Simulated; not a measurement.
# CdS (Greenockite): optical spectrum from first principles

Wanted: where CdS (Greenockite) starts to absorb, how strongly, and its refractive index. The cell comes from an older database entry, whose edges can differ from later determinations, mostly by under a per cent.

Calculated with an electronic-structure code; DFT, PBE, plane-wave PAW, default files, scalar-relativistic, independent-particle optical response without local fields.

The database entry behind the starting cell differs from later determinations by our own check (about 0.35 % long), so it need not match the best structure at ambient conditions.

### Step 1. The starting structure

Symmetry: P6_3mc, No. 186, hexagonal system. The conventional cell has a = 4.150 Å, b = 4.150 Å, c = 6.737 Å, α = 90.00°, β = 90.00°, γ = 120.00°. Cd has 4 S at 2.53 to 2.54 Å nearest. Nearest to S lie 4 Cd at 2.53 to 2.54 Å. Farther neighbours and most contacts between anions are not listed.

### Step 2. Ground state and bands

The self-consistent density comes first; it also tells whether there is a gap, which decides the occupations and the need for a Drude term.

This step: DFT, PBE, plane-wave PAW, default files, scalar-relativistic, ground state.

Input file input.yaml:

```yaml
crystal:
  lattice:
    - [4.15, 0.0, 0.0]
    - [-2.075, 3.5940054257, 0.0]
    - [0.0, 0.0, 6.737]
  atoms:
    - { symbol: Cd, position: [0.6666666667, 0.3333333333, 0.5] }
    - { symbol: Cd, position: [0.3333333333, 0.6666666667, 0.0] }
    - { symbol: S, position: [0.6666666667, 0.3333333333, 0.875] }
    - { symbol: S, position: [0.3333333333, 0.6666666667, 0.375] }
kpoints:
  mp_grid: { grid: [7, 7, 4] }
  band_path:
    path:
      - [[0.0, 0.0, 0.0], [0.5, 0.0, 0.0], [0.33333333, 0.33333333, 0.0], [0.0, 0.0, 0.0], [0.0, 0.0, 0.5], [0.5, 0.0, 0.5], [0.33333333, 0.33333333, 0.5], [0.0, 0.0, 0.5]]
      - [[0.5, 0.0, 0.5], [0.5, 0.0, 0.0]]
      - [[0.33333333, 0.33333333, 0.0], [0.33333333, 0.33333333, 0.5]]
    npoints: 5
scf:
  occupations: { method: fermi_dirac, width: 0.05 }
  n_extra_bands: 8
hamiltonian:
  xc: pbe
  pseudopotentials: { kind: paw }
output:
  forces: true
  stress: true
  populations: true
  write_bands: true
```

Started as:

```console
> dft run input.yaml --threads 4 --pin off --max-ram 8192MiB --backend cpu --events-out ev --progress --plain --runs-dir out
```

Numbers of over 12 decimals in the logs are rounded to 6 here.

The program printed:

```text
scf.n_extra_bands = 8 over 26 filled bands (N_el = 52.0): the run solves 34 bands
Engine: dft, aarch64-unknown-linux-gnu
Pseudopotentials: kind: paw
Pseudopotential: Cd, paw, valence charge 20, recommended cutoff 420 eV (normal), Cd.paw
Pseudopotential: S, paw, valence charge 6, recommended cutoff 420 eV (normal), S.paw
Functional definition: PBE
  parameter kappa = 0.804
  parameter beta = 0.066725
  exchange = pbe_x(kappa = kappa, mu = beta*pi^2/3)
  correlation = pbe_c(beta = beta)
Crystal: 4 atoms, lattice volume = 100.483 Å³
Basis set: ecut = 420 eV, 1973 PW (Γ), exchange–correlation on 60×60×96 points (8 copies of the dense FFT grid, shifted against one another)
Bands: 34, of which v1, the nominal top of the filled ones, is band 26 counted from 1 (25 counted from 0)
Symmetry: 12 space group operations
Space group: P63mc (ITA 186), of the structure as read, at distance tolerance 4.6e-5 Å
k-points: 24 of 196 (time reversal used)
Non-local potential: Cd, projectors of the file, l = 0: 3, l = 1: 2, l = 2: 2, l = 3: 1
Non-local potential: S, projectors of the file, l = 0: 2, l = 1: 2, l = 2: 2
PAW form: soft (Blöchl's): semilocal exchange-correlation on the pseudo side does not see the compensation charge
PAW one-centre angular grid: Cd, 590 points (default); XC on 64 Gauss nodes
PAW one-centre angular grid: S, 110 points (default); XC on 64 Gauss nodes
Initial density: superposition of atomic densities (neutral atoms: chi_scale 0, normalization atom), corrected by the library's trained network
Initial wavefunctions: pseudopotential atomic-orbital guess
Functional: x = pbe(κ = 0.804, μ = 0.219515), c = pbe(β = 0.066725)
SCF iter   1: F=—  HF=-18315.636208 eV  |F-HF|=—  |Δ(HF+E_count)|=         —  Δρ=6.16e-4  dr2=4.57e-4  ethr=1.77e-3  ⟨swp⟩=6.4  Hψ=3363  notcnv=0  defer=8
preconditioner: auto → Resta (q_TF=auto, 2.445 Å⁻¹)  ε∞=4.3  [insulator: Δε(μ)=1.190 eV  Ē_g=12.324 eV  σ=0.050 eV  W_gap=1.00  n_scr=22 (ndim 8)  ℏωp=22.2 eV  f_vac=0.131  D(μ)=0.00/eV (n_scr^D=0)  ε∞_Penn≈4.3]
SCF iter   2: F=—  HF=-18315.637652 eV  |F-HF|=—  |Δ(HF+E_count)|=   1.44e-3  Δρ=3.10e-4  dr2=1.13e-4  ethr=8.78e-7  ⟨swp⟩=2.7  Hψ=1675  notcnv=0  defer=25
SCF iter   3: F=—  HF=-18315.637703 eV  |F-HF|=—  |Δ(HF+E_count)|=   5.15e-5  Δρ=1.13e-4  dr2=1.06e-5  ethr=2.18e-7  ⟨swp⟩=2.0  Hψ=1170  notcnv=0  defer=25
SCF iter   4: F=—  HF=-18315.637818 eV  |F-HF|=—  |Δ(HF+E_count)|=   1.15e-4  Δρ=4.31e-5  dr2=1.74e-6  ethr=2.04e-8  ⟨swp⟩=2.0  Hψ=1174  notcnv=0  defer=25
SCF iter   5: F=—  HF=-18315.637822 eV  |F-HF|=—  |Δ(HF+E_count)|=   3.66e-6  Δρ=9.38e-6  dr2=1.07e-7  ethr=3.35e-9  ⟨swp⟩=2.0  Hψ=1174  notcnv=0  defer=25
SCF iter   6: F=-18315.637822 eV  HF=-18315.637822 eV  |F-HF|=7.60e-9  |Δ(HF+E_count)|=   1.78e-7  Δρ=3.07e-6  dr2=1.31e-8  ethr=1.92e-10  ⟨swp⟩=8.2  Hψ=3542  notcnv=0
SCF 1 converged in 6 iterations: F = -18315.637822 eV  dr2 = 1.31e-8
  greatest PAW one-centre occupation: 1.000 electrons in one spin orbital (limit 2), on the Cd atom at site 1 (counted from 0), in its partial waves of l = 0
NSCF: frozen V_eff on 48 k-points
SCF converged after 6 iterations
Free energy (F): -18315.637822 eV
Harris-Foulkes:  -18315.637822 eV  (|F-HF|=7.60e-9)
Internal energy: -18315.637822 eV  (E = F + TS)
E sigma→0 (E₀):  -18315.637822 eV
Entropy (-TS):   -0.000000 eV (-0.000 meV/atom)
Fermi energy:    7.360287 eV
--- Per-component energies (eV) ---
  E_band       = -1020.661892
  E_kinetic    = 1223.478136
  E_local      = -8071.792136  (includes V_loc(G=0)·N_el)
  E_nonlocal   = 124.357479
  E_hartree    = 3706.035820
  E_xc         = -547.680517
  E_vxc        = -618.076361  (∫ρ·V_xc dr)
  E_paw        = -9367.644410  (= ΣΔE_a)
  E_vpaw       = -1090.706271  (= ΣTr[D̂ρ^β])
  E_aug_tail   = 0.000032  (compensation charges beyond the density's cutoff)
  E_ewald      = -5382.392226
  E_smearing   = -0.000000  (= −TS)
  E_closure    = -0.000000  (closes the sum)
  Σ components = -18315.637822   (vs F -18315.637822, Δ=0.00e0)
--- Forces (eV/Å), atoms counted from 1 ---
  atom   1  Cd     0.00000000    -0.00000000    -0.06785592
  atom   2  Cd    -0.00000000     0.00000000    -0.06785592
  atom   3  S     -0.00000000    -0.00000000     0.06785282
  atom   4  S      0.00000000     0.00000000     0.06785282
  max |Σ_I F_I| component: 6.20e-6 eV/Å
--- Stress (GPa, compression-positive) ---
        1.860186      -0.000000      -0.000000
        0.000000       1.860186      -0.000000
       -0.000000       0.000000       2.495899
  P = ⅓ Tr σ = 2.0721 GPa (20.721 kbar)
--- Band table (eV; the first three rows and the last of 24) ---
  k-point 0: bands = [... 22 lower, 5.9765, 6.6889, 6.7317, 6.7317, 7.9277, 9.5228, 13.1914, 13.1914, ... 4 higher]
  k-point 1: bands = [... 22 lower, 6.0807, 6.0807, 6.6141, 6.6141, 8.8119, 9.5955, 13.0352, 13.2610, ... 4 higher]
  k-point 2: bands = [... 22 lower, 6.3408, 6.3408, 6.3408, 6.3408, 9.5729, 9.5729, 12.9037, 12.9037, ... 4 higher]
  k-point 23: bands = [... 22 lower, 4.5023, 4.5023, 5.6080, 5.6080, 11.0578, 11.0578, 12.7340, 12.7340, ... 4 higher]
--- Löwdin populations: 4 sites ---
  site symbol       q [e]
     0     Cd     18.7275
     1     Cd     18.7275
     2      S      7.0804
     3      S      7.0804
  spilling = 0.007389 (of n_electrons = 52.000000)
```

Wall time 3.3 s (4 threads of Arm Neoverse V2, shared host); peak memory 0.43 GiB.

The column dr2 measures how far the density is from self-consistency, as an energy; F and HF (Harris–Foulkes) agree once it is small.

Read-outs, printed or worked out from the files:

```
free energy                  : -18315.6378 eV
Fermi energy                 : 7.360 eV
gap by band count            : 1.196 eV
electrons                    : 52
symmetry operations          : 12
pressure                     : 2.072 GPa
volume                       : 100.5 Å³
gap on the path              : 1.196 eV
least direct gap on the path : 1.196 eV
```

There is a gap, 1.20 eV on the path, so no carriers' term is needed. The cell is left with a pressure of 2.1 GPa and forces up to 0.07 eV/Å, as it stands unrelaxed at this level.

Electronic bands along the path, in eV, zero at the Fermi level; v1 is the highest filled band, c1 the lowest empty one:

| point | v4 | v3 | v2 | v1 | c1 | c2 | c3 | c4 |
| --- | --- | --- | --- | --- | --- | --- | --- | --- |
| Γ | -1.38 | -0.67 | -0.63 | -0.63 | 0.57 | 2.16 | 5.83 | 5.83 |
| 0.40 of the way | -2.11 | -1.80 | -0.96 | -0.88 | 1.97 | 3.20 | 4.99 | 6.01 |
| M | -3.24 | -2.47 | -1.91 | -1.35 | 3.07 | 3.26 | 4.48 | 5.74 |
| 0.40 of the way | -3.23 | -2.72 | -2.00 | -1.68 | 3.50 | 3.82 | 4.37 | 5.76 |
| K | -3.67 | -2.45 | -2.45 | -2.22 | 4.03 | 4.44 | 4.44 | 6.51 |
| 0.40 of the way | -3.16 | -2.62 | -1.52 | -1.46 | 3.21 | 4.16 | 4.82 | 5.05 |
| Γ | -1.38 | -0.67 | -0.63 | -0.63 | 0.57 | 2.16 | 5.83 | 5.83 |
| 0.40 of the way | -1.32 | -1.32 | -0.71 | -0.71 | 1.23 | 2.21 | 5.81 | 5.87 |
| A | -1.02 | -1.02 | -1.02 | -1.02 | 2.21 | 2.21 | 5.54 | 5.54 |
| 0.60 of the way | -1.98 | -1.98 | -1.65 | -1.65 | 3.14 | 3.14 | 4.80 | 4.80 |
| L | -1.95 | -1.95 | -1.94 | -1.94 | 2.85 | 2.85 | 4.76 | 4.76 |
| 0.40 of the way | -2.40 | -2.40 | -1.80 | -1.80 | 3.23 | 3.23 | 4.97 | 4.97 |
| H | -3.00 | -3.00 | -1.73 | -1.73 | 3.76 | 3.76 | 5.46 | 5.46 |
| 0.60 of the way | -1.85 | -1.85 | -1.56 | -1.56 | 3.33 | 3.33 | 4.75 | 4.75 |
| A | -1.02 | -1.02 | -1.02 | -1.02 | 2.21 | 2.21 | 5.54 | 5.54 |
| jump to L | -1.95 | -1.95 | -1.94 | -1.94 | 2.85 | 2.85 | 4.76 | 4.76 |
| 0.60 of the way | -2.90 | -2.38 | -1.77 | -1.47 | 2.77 | 3.29 | 4.85 | 5.19 |
| M | -3.24 | -2.47 | -1.91 | -1.35 | 3.07 | 3.26 | 4.48 | 5.74 |
| jump to K | -3.67 | -2.45 | -2.45 | -2.22 | 4.03 | 4.44 | 4.44 | 6.51 |
| 0.40 of the way | -3.54 | -2.38 | -2.19 | -2.19 | 4.24 | 4.24 | 4.31 | 6.24 |
| H | -3.00 | -3.00 | -1.73 | -1.73 | 3.76 | 3.76 | 5.46 | 5.46 |

### Step 3. Spectrum

With the density converged, the vertical transitions are summed over the zone.

This step: DFT, PBE, plane-wave PAW, default files, scalar-relativistic, independent-particle optical response without local fields.

input.yaml, the sections that differ from step 2:

```yaml
kpoints:
  mp_grid: { grid: [7, 7, 4] }
scf:
  occupations: { method: fixed }
output:
  optics:
    e_range: [0, 14]
    de: 0.05
    sigma: 0.1
    nscf_kmesh: { grid: [6, 6, 4] }
    bands: { spectra_wanted_up_to: 14 }
# crystal, hamiltonian: as in step 2
```

The program printed:

```text
[...]
Crystal: 4 atoms, lattice volume = 100.483 Å³
Basis set: ecut = 420 eV, 1973 PW (Γ)
Bands: 32, of which v1, the nominal top of the filled ones, is band 26 counted from 1 (25 counted from 0)
[... 1 set-up line as in the run before ...]
[...]
k-points: 24 of 196 (time reversal used)
[...]
SCF iter   1: F=—  HF=-18315.636228 eV  |F-HF|=—  |Δ(HF+E_count)|=         —  Δρ=6.03e-4  dr2=4.57e-4  ethr=1.77e-3  ⟨swp⟩=5.0  Hψ=2603  notcnv=0  defer=95
[...]
SCF iter   9: F=-18315.637870 eV  HF=-18315.637870 eV  |F-HF|=7.28e-12  |Δ(HF+E_count)|=  9.09e-11  Δρ=3.61e-8  dr2=2.06e-12  ethr=1.00e-12  ⟨swp⟩=8.0  Hψ=2728  notcnv=0
SCF 1 converged in 9 iterations: F = -18315.637870 eV  dr2 = 2.06e-12
[...]
NSCF: frozen V_eff on 21 k-points
output.optics: what the bands over the 57 summed would add to eps1, eps2 and the energy-loss function is held between a lower and an upper bound (8 Lanczos steps). eps1, eps2 and their loss function (loss_summed_bands) are given on every row as the summed bands alone make them. Along an axis, on a row where the two bounds hold the loss function to about 1 % of the greater of itself and 0.5 % of |1/eps|, its cell (loss_completed) is given, with the completed eps1 and eps2 that it is formed of (a cell that is left empty reads nan in the table and null in the record). The two bounds hold it so along every axis on all 281 rows up to 14.000 eV. [rest of the remark cut]
SCF converged after 9 iterations
Free energy (F): -18315.637870 eV
[...]
Internal energy: -18315.637870 eV  (E = F + TS)
E sigma→0 (E₀):  -18315.637870 eV
Fermi energy:    6.731692 eV
[...]
--- Band table (eV; the first three rows and the last of 24) ---
  k-point 0: bands = [... 22 lower, 5.9765, 6.6889, 6.7317, 6.7317, 7.9277, 9.5227, 13.1914, 13.1914, ... 2 higher]
  k-point 1: bands = [... 22 lower, 6.0807, 6.0807, 6.6141, 6.6141, 8.8119, 9.5955, 13.0352, 13.2610, ... 2 higher]
  k-point 2: bands = [... 22 lower, 6.3408, 6.3408, 6.3408, 6.3408, 9.5729, 9.5729, 12.9037, 12.9037, ... 2 higher]
  k-point 23: bands = [... 22 lower, 4.5023, 4.5023, 5.6080, 5.6080, 11.0578, 11.0578, 12.7339, 12.7339, ... 2 higher]
```

Elapsed: 42 s, on 4 threads; peak memory 0.92 GiB.

Numbers from this step:

| Quantity | Value |
| --- | --- |
| electronic dielectric constant ε∞, mean over x, y and z (by symmetry where fewer were run) | 6.396 |
| absorption onset, first axis (α over 10⁴ cm⁻¹, or the direct gap if that lies higher) | 1.236 eV |
| main peak of Im epsilon, first axis | 6.691 eV |
| photocurrent from vertical transitions in a film 500 nm thick on a perfect mirror (two passes), AM1.5G, no front reflection, all carriers collected | 37.83 mA/cm² |
| least direct gap on the mesh | 1.196 eV |
| bands summed | 57 |
| spectra valid up to | 22.77 eV |
| program's estimate of the k-sum error in Im epsilon | 0.08 % |
| electrons in the f-sum | 21.03 |

Table of Im ε by photon energy; read off at these points:

| photon energy (eV) | E ∥ x or y | E ∥ z |
| --- | --- | --- |
| 1.000 | 9.1e-4 | 1.7e-4 |
| 1.250 | 0.498 | 0.333 |
| 1.500 | 1.14 | 1.15 |
| 1.750 | 1.34 | 1.42 |
| 2.000 | 1.46 | 1.57 |
| 2.250 | 1.54 | 1.67 |
| 2.500 | 1.63 | 1.78 |
| 2.750 | 1.73 | 1.89 |
| 3.000 | 1.90 | 2.03 |
| 3.250 | 2.19 | 2.21 |
| 3.500 | 3.17 | 2.48 |
| 3.750 | 4.07 | 2.93 |
| 4.000 | 4.50 | 3.80 |
| 4.250 | 6.66 | 6.56 |
| 4.350 | 6.94 | 8.59 |
| 4.450 | 6.46 | 9.22 |
| 4.500 | 6.16 | 9.11 |
| 4.750 | 6.18 | 8.34 |
| 5.000 | 6.17 | 7.80 |
| 5.250 | 5.84 | 7.16 |
| 5.500 | 6.43 | 5.93 |
| 5.700 | 7.53 | 3.83 |
| 5.750 | 7.08 | 3.53 |
| 6.000 | 4.77 | 3.73 |
| 6.250 | 7.06 | 7.67 |
| 6.500 | 8.62 | 8.37 |
| 6.700 | 10.00 | 10.5 |
| 6.750 | 9.79 | 10.0 |
| 7.000 | 6.12 | 6.57 |
| 7.250 | 6.90 | 5.98 |
| 7.500 | 7.18 | 6.26 |
| 7.750 | 8.39 | 8.49 |
| 8.000 | 6.13 | 6.95 |
| 8.250 | 4.53 | 4.44 |
| 8.500 | 3.13 | 3.35 |
| 8.750 | 3.07 | 2.86 |
| 9.000 | 2.84 | 2.55 |
| 9.250 | 2.67 | 2.39 |
| 9.500 | 2.15 | 2.25 |
| 9.750 | 2.07 | 2.40 |
| 10.000 | 1.86 | 2.14 |
| 10.250 | 1.62 | 1.93 |
| 10.500 | 1.63 | 1.70 |
| 10.750 | 1.76 | 1.45 |
| 11.000 | 1.80 | 1.54 |
| 11.250 | 1.64 | 1.66 |
| 11.500 | 1.43 | 1.44 |
| 11.750 | 1.24 | 1.22 |
| 12.000 | 0.991 | 0.975 |
| 12.250 | 0.872 | 0.816 |
| 12.500 | 0.920 | 0.831 |
| 12.750 | 1.11 | 1.10 |
| 13.000 | 1.05 | 1.09 |
| 13.250 | 0.881 | 0.947 |
| 13.500 | 0.787 | 0.844 |
| 13.750 | 0.834 | 0.940 |
| 14.000 | 1.12 | 1.07 |

Re ε against photon energy:

| photon energy (eV) | E ∥ x or y | E ∥ z |
| --- | --- | --- |
| 0.0 | 6.37 | 6.44 |
| 0.5 | 6.47 | 6.54 |
| 1.0 | 6.91 | 6.95 |
| 1.5 | 7.25 | 7.45 |
| 2.0 | 6.93 | 7.06 |
| 2.5 | 6.98 | 7.02 |
| 3.0 | 7.41 | 7.27 |
| 3.5 | 8.56 | 7.89 |
| 4.0 | 8.06 | 9.33 |
| 4.5 | 5.53 | 6.75 |
| 5.0 | 4.59 | 3.59 |
| 5.5 | 4.79 | 1.28 |
| 6.0 | 4.06 | 5.47 |
| 6.5 | 4.36 | 4.04 |
| 7.0 | -0.0265 | -0.339 |
| 7.5 | 0.566 | 1.18 |
| 8.0 | -2.96 | -3.00 |
| 8.5 | -2.36 | -2.51 |
| 9.0 | -1.56 | -1.64 |
| 9.5 | -1.42 | -1.07 |
| 10.0 | -1.08 | -1.13 |
| 10.5 | -0.499 | -0.975 |
| 11.0 | -0.563 | -0.484 |
| 11.5 | -0.674 | -0.713 |
| 12.0 | -0.502 | -0.522 |
| 12.5 | 0.00461 | 0.0526 |
| 13.0 | -0.115 | -0.0570 |
| 13.5 | 0.0804 | 0.0835 |
| 14.0 | 0.307 | 0.277 |

Values under 1 per cm are given as 1. Table of absorption coefficient by photon energy:

| photon energy (eV) | E ∥ x or y (1/cm) | E ∥ z (1/cm) |
| --- | --- | --- |
| 0.0 | 1 | 1 |
| 0.5 | 1 | 1 |
| 1.0 | 17.6 | 3.24 |
| 1.5 | 31970 | 31827 |
| 2.0 | 55860 | 59349 |
| 2.5 | 77506 | 84289 |
| 3.0 | 1.1e5 | 1.1e5 |
| 3.5 | 1.9e5 | 1.5e5 |
| 4.0 | 3.1e5 | 2.5e5 |
| 4.5 | 5.3e5 | 6.9e5 |
| 5.0 | 6.3e5 | 8.0e5 |
| 5.5 | 7.1e5 | 8.6e5 |
| 6.0 | 6.4e5 | 4.6e5 |
| 6.5 | 1.1e6 | 1.1e6 |
| 7.0 | 1.2e6 | 1.3e6 |
| 7.5 | 1.4e6 | 1.2e6 |
| 8.0 | 1.8e6 | 1.9e6 |
| 8.5 | 1.5e6 | 1.6e6 |
| 9.0 | 1.4e6 | 1.4e6 |
| 9.5 | 1.4e6 | 1.3e6 |
| 10.0 | 1.3e6 | 1.4e6 |
| 10.5 | 1.1e6 | 1.3e6 |
| 11.0 | 1.2e6 | 1.1e6 |
| 11.5 | 1.2e6 | 1.3e6 |
| 12.0 | 1.1e6 | 1.1e6 |
| 12.5 | 8.6e5 | 7.9e5 |
| 13.0 | 1.0e6 | 1.0e6 |
| 13.5 | 8.2e5 | 8.5e5 |
| 14.0 | 9.3e5 | 9.1e5 |

The loss function −Im 1/ε at q → 0 has structure finer than the step of the table below, so its rows give means over 0.5 eV, whole bins alone (the curve runs from 0 to 14 eV). Peaks (eV: height): E ∥ x or y 12.40: 1.14, 13.50: 1.26; E ∥ z 12.40: 1.29, 13.50: 1.17.

The loss function −Im 1/ε at q → 0 by energy loss; means over each step:

| energy loss (eV) | E ∥ x or y | E ∥ z |
| --- | --- | --- |
| 0.5 | 0 | 0 |
| 1.0 | 0.00126 | 6.7e-4 |
| 1.5 | 0.0200 | 0.0187 |
| 2.0 | 0.0289 | 0.0297 |
| 2.5 | 0.0316 | 0.0338 |
| 3.0 | 0.0325 | 0.0355 |
| 3.5 | 0.0405 | 0.0363 |
| 4.0 | 0.0542 | 0.0380 |
| 4.5 | 0.0835 | 0.0687 |
| 5.0 | 0.0995 | 0.106 |
| 5.5 | 0.103 | 0.164 |
| 6.0 | 0.120 | 0.104 |
| 6.5 | 0.0954 | 0.0927 |
| 7.0 | 0.144 | 0.144 |
| 7.5 | 0.133 | 0.148 |
| 8.0 | 0.130 | 0.121 |
| 8.5 | 0.202 | 0.189 |
| 9.0 | 0.268 | 0.281 |
| 9.5 | 0.329 | 0.362 |
| 10.0 | 0.415 | 0.376 |
| 10.5 | 0.544 | 0.460 |
| 11.0 | 0.513 | 0.584 |
| 11.5 | 0.575 | 0.573 |
| 12.0 | 0.817 | 0.817 |
| 12.5 | 1.04 | 1.13 |
| 13.0 | 0.965 | 0.938 |
| 13.5 | 1.20 | 1.11 |

The reflectivity at normal incidence has structure finer than the step of the table below, so its rows give means over 0.5 eV, whole bins alone (the curve runs from 0 to 14 eV). Peaks (eV: height): E ∥ x or y 5.70: 31.5, 6.80: 41.3, 8.30: 51.5, 11.85: 32.4; E ∥ z 4.40: 35.0, 6.80: 41.6, 8.25: 52.6, 10.00: 36.0, 11.90: 32.8.

Reflectivity at normal incidence against photon energy; means over each step:

| photon energy (eV) | E ∥ x or y (%) | E ∥ z (%) |
| --- | --- | --- |
| 0.5 | 19.0 | 19.2 |
| 1.0 | 20.3 | 20.4 |
| 1.5 | 21.4 | 21.8 |
| 2.0 | 20.9 | 21.3 |
| 2.5 | 21.2 | 21.4 |
| 3.0 | 22.4 | 22.2 |
| 3.5 | 25.5 | 24.1 |
| 4.0 | 27.5 | 28.4 |
| 4.5 | 28.3 | 34.0 |
| 5.0 | 27.5 | 32.0 |
| 5.5 | 28.7 | 27.3 |
| 6.0 | 26.0 | 22.5 |
| 6.5 | 34.2 | 34.8 |
| 7.0 | 35.4 | 36.8 |
| 7.5 | 36.1 | 32.9 |
| 8.0 | 47.5 | 47.6 |
| 8.5 | 46.7 | 48.2 |
| 9.0 | 39.9 | 40.9 |
| 9.5 | 39.2 | 34.4 |
| 10.0 | 35.5 | 34.6 |
| 10.5 | 28.0 | 34.4 |
| 11.0 | 27.9 | 27.6 |
| 11.5 | 31.3 | 31.1 |
| 12.0 | 30.4 | 31.3 |
| 12.5 | 18.8 | 18.2 |
| 13.0 | 19.5 | 17.7 |
| 13.5 | 15.2 | 14.8 |

From ε follow the optical constants at some laser and lamp lines:

| wavelength (nm) | n xy | k xy | R (%) xy | 1/α xy | n z | k z | R (%) z | 1/α z |
| --- | --- | --- | --- | --- | --- | --- | --- | --- |
| 1064 | 2.71 | 0.031 | 21.3 | 2.7 µm | 2.71 | 0.015 | 21.3 | 5.7 µm |
| 800 | 2.69 | 0.222 | 21.3 | 287 nm | 2.73 | 0.223 | 21.8 | 286 nm |
| 633 | 2.65 | 0.273 | 20.9 | 185 nm | 2.68 | 0.289 | 21.3 | 175 nm |
| 450 | 2.69 | 0.323 | 21.6 | 111 nm | 2.69 | 0.351 | 21.7 | 102 nm |
| 365 | 2.91 | 0.438 | 24.8 | 66 nm | 2.81 | 0.420 | 23.5 | 69 nm |
| 308 | 2.95 | 0.781 | 27.3 | 31 nm | 3.14 | 0.628 | 28.3 | 39 nm |
| 193 | 2.61 | 1.501 | 31.7 | 10 nm | 2.59 | 1.585 | 32.7 | 9.7 nm |

Rows near the edge hang on the gap, which this functional as a rule makes too small, and phonon-assisted absorption is left out.

In reflection the computed colour is grey: x = 0.311, y = 0.326, luminous reflectivity 21 %.

The f-sum over the summed bands holds 21.0 of the cell's 52 electrons outside the frozen cores, 20 of which lie in bands more than 12 eV below the Fermi level, whose transitions come at higher energies. Up to 14 eV the strength has a mean oscillator energy of 6.1 eV, close to the main peak.

### Step 4. What came out

| Quantity | Value |
| --- | --- |
| gap on the path | 1.20 eV |
| least direct gap on the path | 1.20 eV |
| electronic dielectric constant ε∞, mean over x, y and z (by symmetry where fewer were run) (independent particles) | 6.40 |
| absorption onset, first axis (α over 10⁴ cm⁻¹, or the direct gap if that lies higher) | 1.24 eV |
| main peak of Im epsilon, first axis | 6.69 eV |
| photocurrent from vertical transitions in a film 500 nm thick on a perfect mirror (two passes), AM1.5G, no front reflection, all carriers collected | 37.8 mA/cm² |

At this level (PBE, independent particles) CdS has a mean ε∞ = 6.40 and n = 2.58 at 1550 nm (E ∥ x); absorption sets in near 1.2 eV, and Im ε peaks at 6.7 eV (E ∥ x). The gap on the path is direct, 1.20 eV. The absorption coefficient passes 10⁴ cm⁻¹ at 1.24 eV, in the infrared, so it absorbs across the visible. Distinct maxima of Im ε, read by a parabola through the highest points, lie at 4.33 eV (7.0), 5.68 eV (7.6), 6.69 eV (10) and 7.74 eV (8.4) for E ∥ x or y. The static values by axis are 6.37 (xy), 6.44 (z). The f-sum over the summed bands holds 21.0 of the cell's 52 electrons outside the frozen cores, 20 of which lie in bands more than 12 eV below the Fermi level, whose transitions come at higher energies. Up to 14 eV the strength has a mean oscillator energy of 6.1 eV, close to the main peak. In reflection the computed colour is grey: x = 0.311, y = 0.326, luminous reflectivity 21 %. Excitons and phonon-assisted transitions are missing, and so are local fields; PBE gaps are as a rule too small, which pulls the onset down and ε∞ up. In the base run ε includes the program's bounded estimate of what the bands above those summed add.

[Logs are printed without paths, hosts, clocks, repeated set-up lines and the standing remarks that a program may print on its own settings, such as how far it seeks lower states.]

[Hosts, paths, dates, database ids (printed as entryN), source tags and the programs' standing remarks are cut or masked in the printed files.]
